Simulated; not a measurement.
# Rb3Sb: doping and the phonons, part 2 of 3

Aim: how do added electrons or holes change the phonons of Rb3Sb? The cell was relaxed beforehand at this level; its volume lies 3.9 % under that of the starting entry.

DFT PBEsol, scalar-relativistic, plane waves, PAW.

So far. Step 2 (Tighter thresholds): Little changed from the start: no atom moved by 0.005 Å and no cell edge by 0.1 %. The relaxed cell has a = 8.747 Å (conventional setting).

## (6) Phonons, charge -0.16 e/cell

input.yaml reads:

```yaml
crystal:
  lattice:
    - [0.0, 4.3735325979, 4.3735325979]
    - [4.3735325979, 0.0, 4.3735325979]
    - [4.3735325979, 4.3735325979, 0.0]
  atoms:
    - { symbol: Rb, position: [0.0, 0.0, 0.0] }
    - { symbol: Rb, position: [0.75, 0.75, 0.75] }
    - { symbol: Rb, position: [0.25, 0.25, 0.25] }
    - { symbol: Sb, position: [0.5, 0.5, 0.5] }
total_charge: -0.16
kpoints:
  mp_grid: { grid: [8, 8, 8] }
hamiltonian:
  xc: pbesol
scf:
  occupations: { method: fermi_dirac, width: 0.026 }
  n_extra_bands: 10
output:
  eigenvalues: true
phonons:
  method: dfpt
```

Started as:

```console
$ dft run input.yaml --threads 4 --pin off --max-ram 8192MiB --backend cpu --events-out ev --progress --plain --runs-dir out
```

Numbers of over 12 decimals in the logs are rounded to 6 here.

What it wrote:

```text
[...]
Crystal: 4 atoms, lattice volume = 167.312 Å³
Basis set: ecut = 420 eV, 3287 PW (Γ), exchange–correlation on 90×90×90 points (8 copies of the dense FFT grid, shifted against one another)
Bands: 32, of which v1, the nominal top of the filled ones, is band 21 counted from 1 (20 counted from 0)
Symmetry: 48 space group operations
k-points: 59 of 512 (irreducible under 8 space group operations, time reversal used)
[...]
k-point 1: bands = [... 17 lower, -2.0062, 4.6698, 5.0118, 5.0118, 6.2886, 7.5224, 7.5224, 8.6722, ... 7 higher]
  k-point 2: bands = [... 17 lower, -1.9301, 4.3203, 4.9843, 4.9843, 7.0934, 7.8991, 7.8991, 8.4129, ... 7 higher]
  k-point 58: bands = [... 17 lower, -1.8021, 4.5937, 4.5937, 5.0292, 6.9415, 8.0916, 8.0916, 8.9954, ... 7 higher]
[...]
ASR residual: 1.081e-4 → 0.000e0 eV/Å²; symmetrization residual: 2.942e-5 eV/Å²
  ASR residual per site (eV/Å²): 1.08e-4 5.15e-5 5.15e-5 4.56e-5
[...]
[key lines of the parts left out:]
SCF converged after 11 iterations
Free energy (F): -16059.386333 eV
Fermi energy:    6.835319 eV
```

Run time: 25 s. Hardware: 4 threads of Arm Neoverse V2, shared host; peak memory 1.3 GiB; 93 s of CPU time.

## (7) Self-consistent run, charge -0.04 e/cell

input.yaml, as its differences from that of step 6:

```diff
@@ -10,3 +10,3 @@
     - { symbol: Sb, position: [0.5, 0.5, 0.5] }
-total_charge: -0.16
+total_charge: -0.04
 kpoints:
@@ -19,4 +19,5 @@
 output:
+  forces: true
+  stress: true
   eigenvalues: true
-phonons:
-  method: dfpt
+  populations: true
```

What it wrote:

```text
[...]
Crystal: 4 atoms, lattice volume = 167.312 Å³
Basis set: ecut = 420 eV, 3287 PW (Γ), exchange–correlation on 90×90×90 points (8 copies of the dense FFT grid, shifted against one another)
Bands: 32, of which v1, the nominal top of the filled ones, is band 21 counted from 1 (20 counted from 0)
Symmetry: 48 space group operations
[...]
k-points: 29 of 512
[...]
k-point 2: bands = [... 17 lower, -1.9050, 4.3544, 5.0136, 5.0136, 7.1307, 7.9347, 7.9347, 8.4473, ... 7 higher]
  k-point 28: bands = [... 17 lower, -1.7774, 4.6257, 4.6257, 5.0592, 6.9803, 8.1279, 8.1279, 9.0237, ... 7 higher]
--- Löwdin populations: 4 sites ---
  site symbol       q [e]
     0     Rb      8.3631
     1     Rb      8.4575
     2     Rb      8.4575
     3     Sb     16.4771
  spilling = 0.006778 (of n_electrons = 42.040000)
[key lines of the parts left out:]
SCF converged after 6 iterations
Free energy (F): -16060.194884 eV
Fermi energy:    6.385248 eV
P = ⅓ Tr σ = -0.0156 GPa (-0.156 kbar)
```

It took 2 s on 4 threads; peak memory 0.57 GiB.

## (8) Phonons, charge -0.04 e/cell

input.yaml, as its differences from that of step 7:

```diff
@@ -19,5 +19,4 @@
 output:
-  forces: true
-  stress: true
   eigenvalues: true
-  populations: true
+phonons:
+  method: dfpt
```

What it wrote:

```text
[...]
Crystal: 4 atoms, lattice volume = 167.312 Å³
Basis set: ecut = 420 eV, 3287 PW (Γ), exchange–correlation on 90×90×90 points (8 copies of the dense FFT grid, shifted against one another)
Bands: 32, of which v1, the nominal top of the filled ones, is band 21 counted from 1 (20 counted from 0)
Symmetry: 48 space group operations
k-points: 59 of 512 (irreducible under 8 space group operations, time reversal used)
[...]
k-point 1: bands = [... 17 lower, -1.9806, 4.7027, 5.0410, 5.0410, 6.3265, 7.5573, 7.5573, 8.7067, ... 7 higher]
  k-point 2: bands = [... 17 lower, -1.9050, 4.3544, 5.0136, 5.0136, 7.1307, 7.9347, 7.9347, 8.4473, ... 7 higher]
  k-point 58: bands = [... 17 lower, -1.7775, 4.6257, 4.6257, 5.0591, 6.9803, 8.1279, 8.1279, 9.0237, ... 7 higher]
[...]
ASR residual: 6.526e-5 → 0.000e0 eV/Å²; symmetrization residual: 2.340e-5 eV/Å²
  ASR residual per site (eV/Å²): 6.53e-5 3.80e-5 3.80e-5 3.71e-5
[...]
[key lines of the parts left out:]
SCF converged after 8 iterations
Free energy (F): -16060.194884 eV
Fermi energy:    6.385225 eV
```

Elapsed: 24 s, on 4 threads; peak memory 1.3 GiB.

## (9) Self-consistent run, charge 0 e/cell

input.yaml, as its differences from that of step 8:

```diff
@@ -10,3 +10,2 @@
     - { symbol: Sb, position: [0.5, 0.5, 0.5] }
-total_charge: -0.04
 kpoints:
@@ -19,4 +18,5 @@
 output:
+  forces: true
+  stress: true
   eigenvalues: true
-phonons:
-  method: dfpt
+  populations: true
```

What it wrote:

```text
[...]
Crystal: 4 atoms, lattice volume = 167.312 Å³
Basis set: ecut = 420 eV, 3287 PW (Γ), exchange–correlation on 90×90×90 points (8 copies of the dense FFT grid, shifted against one another)
Bands: 31, of which v1, the nominal top of the filled ones, is band 21 counted from 1 (20 counted from 0)
Symmetry: 48 space group operations
[...]
k-points: 29 of 512
[...]
k-point 2: bands = [... 17 lower, -1.9013, 4.3644, 5.0208, 5.0208, 7.1427, 7.9476, 7.9476, 8.4601, ... 6 higher]
  k-point 28: bands = [... 17 lower, -1.7740, 4.6345, 4.6345, 5.0667, 6.9941, 8.1407, 8.1407, 9.0341, ... 6 higher]
--- Löwdin populations: 4 sites ---
  site symbol       q [e]
     0     Rb      8.3541
     1     Rb      8.4494
     2     Rb      8.4494
     3     Sb     16.4645
  spilling = 0.006727 (of n_electrons = 42.000000)
[key lines of the parts left out:]
SCF converged after 6 iterations
Free energy (F): -16060.446001 eV
Fermi energy:    5.562241 eV
P = ⅓ Tr σ = -0.0000 GPa (-0.000 kbar)
```

The job ended after 1.9 s (4 threads; peak memory 0.56 GiB; 6.8 s of CPU time).

At this level the gap is 0.53 eV on the k-mesh of the self-consistent run, which can miss the band edges.

## (10) Phonons, charge 0 e/cell

input.yaml, as its differences from that of step 9:

```diff
@@ -18,5 +18,4 @@
 output:
-  forces: true
-  stress: true
   eigenvalues: true
-  populations: true
+phonons:
+  method: dfpt
```

What it wrote:

```text
[...]
Crystal: 4 atoms, lattice volume = 167.312 Å³
Basis set: ecut = 420 eV, 3287 PW (Γ), exchange–correlation on 90×90×90 points (8 copies of the dense FFT grid, shifted against one another)
Bands: 31, of which v1, the nominal top of the filled ones, is band 21 counted from 1 (20 counted from 0)
Symmetry: 48 space group operations
k-points: 59 of 512 (irreducible under 8 space group operations, time reversal used)
[...]
k-point 1: bands = [... 17 lower, -1.9767, 4.7119, 5.0481, 5.0481, 6.3388, 7.5700, 7.5700, 8.7199, ... 6 higher]
  k-point 2: bands = [... 17 lower, -1.9013, 4.3643, 5.0208, 5.0208, 7.1427, 7.9476, 7.9476, 8.4600, ... 6 higher]
  k-point 58: bands = [... 17 lower, -1.7741, 4.6345, 4.6345, 5.0667, 6.9941, 8.1407, 8.1407, 9.0340, ... 6 higher]
[...]
ASR residual: 2.351e-5 → 0.000e0 eV/Å²; symmetrization residual: 1.589e-5 eV/Å²
  ASR residual per site (eV/Å²): 2.35e-5 9.33e-6 9.33e-6 2.11e-5
[...]
[key lines of the parts left out:]
SCF converged after 8 iterations
Free energy (F): -16060.446001 eV
Fermi energy:    5.562205 eV
```

Run time: 24 s. Hardware: 4 threads; peak memory 1.3 GiB.

## (11) Self-consistent run, charge 0.04 e/cell

input.yaml, as its differences from that of step 10:

```diff
@@ -10,2 +10,3 @@
     - { symbol: Sb, position: [0.5, 0.5, 0.5] }
+total_charge: 0.04
 kpoints:
@@ -18,4 +19,5 @@
 output:
+  forces: true
+  stress: true
   eigenvalues: true
-phonons:
-  method: dfpt
+  populations: true
```

What it wrote:

```text
[...]
Crystal: 4 atoms, lattice volume = 167.312 Å³
Basis set: ecut = 420 eV, 3287 PW (Γ), exchange–correlation on 90×90×90 points (8 copies of the dense FFT grid, shifted against one another)
Bands: 31, of which v1, the nominal top of the filled ones, is band 21 counted from 1 (20 counted from 0)
Symmetry: 48 space group operations
[...]
k-points: 29 of 512
[...]
k-point 2: bands = [... 17 lower, -1.9169, 4.3651, 5.0155, 5.0155, 7.1484, 7.9592, 7.9592, 8.4729, ... 6 higher]
  k-point 28: bands = [... 17 lower, -1.7902, 4.6324, 4.6324, 5.0622, 7.0074, 8.1507, 8.1507, 9.0451, ... 6 higher]
--- Löwdin populations: 4 sites ---
  site symbol       q [e]
     0     Rb      8.3509
     1     Rb      8.4462
     2     Rb      8.4462
     3     Sb     16.4393
  spilling = 0.006611 (of n_electrons = 41.960000)
[key lines of the parts left out:]
SCF converged after 6 iterations
Free energy (F): -16060.657702 eV
Fermi energy:    5.259948 eV
P = ⅓ Tr σ = 0.1208 GPa (1.208 kbar)
```

The job ended after 2 s (4 threads; peak memory 0.57 GiB).

## (12) Phonons, charge 0.04 e/cell

input.yaml, as its differences from that of step 11:

```diff
@@ -19,5 +19,4 @@
 output:
-  forces: true
-  stress: true
   eigenvalues: true
-  populations: true
+phonons:
+  method: dfpt
```

What it wrote:

```text
[...]
Crystal: 4 atoms, lattice volume = 167.312 Å³
Basis set: ecut = 420 eV, 3287 PW (Γ), exchange–correlation on 90×90×90 points (8 copies of the dense FFT grid, shifted against one another)
Bands: 31, of which v1, the nominal top of the filled ones, is band 21 counted from 1 (20 counted from 0)
Symmetry: 48 space group operations
k-points: 59 of 512 (irreducible under 8 space group operations, time reversal used)
[...]
k-point 1: bands = [... 17 lower, -1.9920, 4.7109, 5.0424, 5.0424, 6.3452, 7.5820, 7.5820, 8.7339, ... 6 higher]
  k-point 2: bands = [... 17 lower, -1.9169, 4.3650, 5.0155, 5.0155, 7.1484, 7.9592, 7.9592, 8.4729, ... 6 higher]
  k-point 58: bands = [... 17 lower, -1.7902, 4.6324, 4.6324, 5.0622, 7.0073, 8.1507, 8.1507, 9.0451, ... 6 higher]
[...]
ASR residual: 1.888e-5 → 0.000e0 eV/Å²; symmetrization residual: 1.743e-5 eV/Å²
  ASR residual per site (eV/Å²): 1.89e-5 6.04e-6 6.04e-6 1.15e-5
[...]
[key lines of the parts left out:]
SCF converged after 9 iterations
Free energy (F): -16060.657702 eV
Fermi energy:    5.259951 eV
```

Run time: 24 s. Hardware: 4 threads; peak memory 1.3 GiB.

## (13) Self-consistent run, charge 0.16 e/cell

input.yaml, as its differences from that of step 12:

```diff
@@ -10,3 +10,3 @@
     - { symbol: Sb, position: [0.5, 0.5, 0.5] }
-total_charge: 0.04
+total_charge: 0.16
 kpoints:
@@ -19,4 +19,5 @@
 output:
+  forces: true
+  stress: true
   eigenvalues: true
-phonons:
-  method: dfpt
+  populations: true
```

What it wrote:

```text
[...]
Crystal: 4 atoms, lattice volume = 167.312 Å³
Basis set: ecut = 420 eV, 3287 PW (Γ), exchange–correlation on 90×90×90 points (8 copies of the dense FFT grid, shifted against one another)
Bands: 31, of which v1, the nominal top of the filled ones, is band 21 counted from 1 (20 counted from 0)
Symmetry: 48 space group operations
[...]
k-points: 29 of 512
[...]
k-point 2: bands = [... 17 lower, -1.9639, 4.3668, 4.9994, 4.9994, 7.1659, 7.9945, 7.9945, 8.5117, ... 6 higher]
  k-point 28: bands = [... 17 lower, -1.8387, 4.6260, 4.6260, 5.0483, 7.0474, 8.1809, 8.1809, 9.0784, ... 6 higher]
--- Löwdin populations: 4 sites ---
  site symbol       q [e]
     0     Rb      8.3409
     1     Rb      8.4366
     2     Rb      8.4366
     3     Sb     16.3639
  spilling = 0.006264 (of n_electrons = 41.840000)
[key lines of the parts left out:]
SCF converged after 8 iterations
Free energy (F): -16061.283959 eV
Fermi energy:    5.186315 eV
P = ⅓ Tr σ = 0.4912 GPa (4.912 kbar)
```

The job ended after 2.1 s (4 threads; peak memory 0.57 GiB; 7.5 s of CPU time).

## (14) Phonons, charge 0.16 e/cell

input.yaml, as its differences from that of step 13:

```diff
@@ -19,5 +19,4 @@
 output:
-  forces: true
-  stress: true
   eigenvalues: true
-  populations: true
+phonons:
+  method: dfpt
```

What it wrote:

```text
[...]
Crystal: 4 atoms, lattice volume = 167.312 Å³
Basis set: ecut = 420 eV, 3287 PW (Γ), exchange–correlation on 90×90×90 points (8 copies of the dense FFT grid, shifted against one another)
Bands: 31, of which v1, the nominal top of the filled ones, is band 21 counted from 1 (20 counted from 0)
Symmetry: 48 space group operations
k-points: 59 of 512 (irreducible under 8 space group operations, time reversal used)
[...]
k-point 1: bands = [... 17 lower, -2.0382, 4.7073, 5.0251, 5.0251, 6.3652, 7.6182, 7.6182, 8.7760, ... 6 higher]
  k-point 2: bands = [... 17 lower, -1.9639, 4.3668, 4.9993, 4.9993, 7.1659, 7.9945, 7.9945, 8.5117, ... 6 higher]
  k-point 58: bands = [... 17 lower, -1.8388, 4.6260, 4.6260, 5.0483, 7.0474, 8.1809, 8.1809, 9.0785, ... 6 higher]
[...]
ASR residual: 2.713e-5 → 0.000e0 eV/Å²; symmetrization residual: 1.927e-5 eV/Å²
  ASR residual per site (eV/Å²): 6.00e-6 2.71e-5 2.71e-5 1.07e-5
[...]
[key lines of the parts left out:]
SCF converged after 11 iterations
Free energy (F): -16061.283959 eV
Fermi energy:    5.186268 eV
```

It took 24 s on 4 threads; peak memory 1.3 GiB; 92 s of CPU time.

(Part 2 of 3 ends here.)

[Launcher and loader lines and one remark on files are left out of these logs.]

[Logs are printed without paths, hosts, clocks, repeated set-up lines and the standing remarks that a program may print on its own settings, such as how far it seeks lower states.]

[Hosts, paths, dates, database ids (printed as entryN), source tags and the programs' standing remarks are cut or masked in the printed files.]
